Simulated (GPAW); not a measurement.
Two runs for the P K edge of atom 2 in SnP (I4mm). Run A: GPAW, LDA, excited-electron core hole (neutral cell), 8-atom cell with 5.4 Å between holes, 6×6×6 k points, dipole transitions, Gaussian full width 0.9 eV up to 4 eV, rising linearly to 3.5 eV at 25 eV. Run B differs in one choice.

Energy from the lowest empty level; intensity scaled to a mean of 1 over the first 20 eV:

```
E (eV)     A     B
  -2.0  0.00  0.00
  -1.4  0.00  0.00
  -0.8  0.02  0.01
  -0.2  0.30  0.13
   0.4  0.66  0.55
   1.0  0.66  1.14
   1.6  1.08  1.65
   2.2  1.96  1.88
   2.8  2.02  2.74
   3.4  2.28  3.05
   4.0  2.37  2.34
   4.6  1.73  1.42
   5.2  1.51  0.99
   5.8  1.34  0.79
   6.4  1.09  0.67
   7.0  0.93  0.57
   7.6  0.70  0.43
   8.2  0.49  0.40
   8.8  0.44  0.41
   9.4  0.44  0.46
  10.0  0.49  0.56
  10.6  0.61  0.68
  11.2  0.75  0.77
  11.8  0.84  0.82
  12.4  0.87  0.84
  13.0  0.85  0.88
  13.6  0.81  0.91
  14.2  0.81  0.92
  14.8  0.86  0.89
  15.4  0.89  0.84
  16.0  0.86  0.81
  16.6  0.82  0.79
  17.2  0.79  0.77
  17.8  0.78  0.77
  18.4  0.78  0.77
  19.0  0.79  0.78
  19.6  0.80  0.79
  20.2  0.82  0.82
  20.8  0.85  0.85
  21.4  0.88  0.90
  22.0  0.91  0.96
  22.6  0.96  1.03
  23.2  1.01  1.07
  23.8  1.06  1.09
  24.4  1.10  1.08
  25.0  1.11  1.04
  25.6  1.09  0.98
  26.2  1.03  0.92
  26.8  0.97  0.87
  27.4  0.90  0.84
  28.0  0.86  0.84
  28.6  0.84  0.86
  29.2  0.86  0.89
  29.8  0.90  0.93
```

Question: What was changed?
a) the broadening
b) the size of the supercell
c) the plane-wave cutoff
d) the volume of the cell

(b): run B changes the supercell atoms from 8 to 2, and the k mesh follows the cell. The scaled spectrum changes by 24 % r.m.s. The highest intensity below 16 eV goes from 3.8 eV (2.43) to 3.2 eV (3.12). Other settings could leave a like mark; this is the one that was changed.

Measured cost of the runs behind these results (GPAW, LDA, SnP, cutoff 430 eV), all on 4 MPI ranks of Intel Xeon Platinum 8488C (Sapphire Rapids), shared host:

| run | atoms | k-mesh | spectrum's k-mesh | empty bands | core hole | wall time |
| --- | --- | --- | --- | --- | --- | --- |
| SCF | 2 | 9×9×9 | – | – | – | 6.1 s |
| core-level spectrum | 8 | 5×5×5 | 6×6×6 | 107 | XCH | 92 s |
| core-level spectrum (altered settings) | 2 | 8×8×8 | 10×10×10 | 29 | XCH | 34 s |

[Banner, clock and machine lines of the logs are left out without a mark of their own.]

[Logs are printed without paths, hosts, clocks, repeated set-up lines and the standing remarks that a program may print on its own settings, such as how far it seeks lower states.]

[Hosts, paths, dates, database ids (printed as entryN), source tags and the programs' standing remarks are cut or masked in the printed files.]

[Lists of maxima count a maximum above −3 eV only where it reaches 4 % of the highest in the window and stands out from its surroundings by 2 % of it (1.5 % where it reaches 55 %); shoulders and weaker maxima are passed over, and of the rest the first, up to two pre-edge ones and the few strongest are named.]
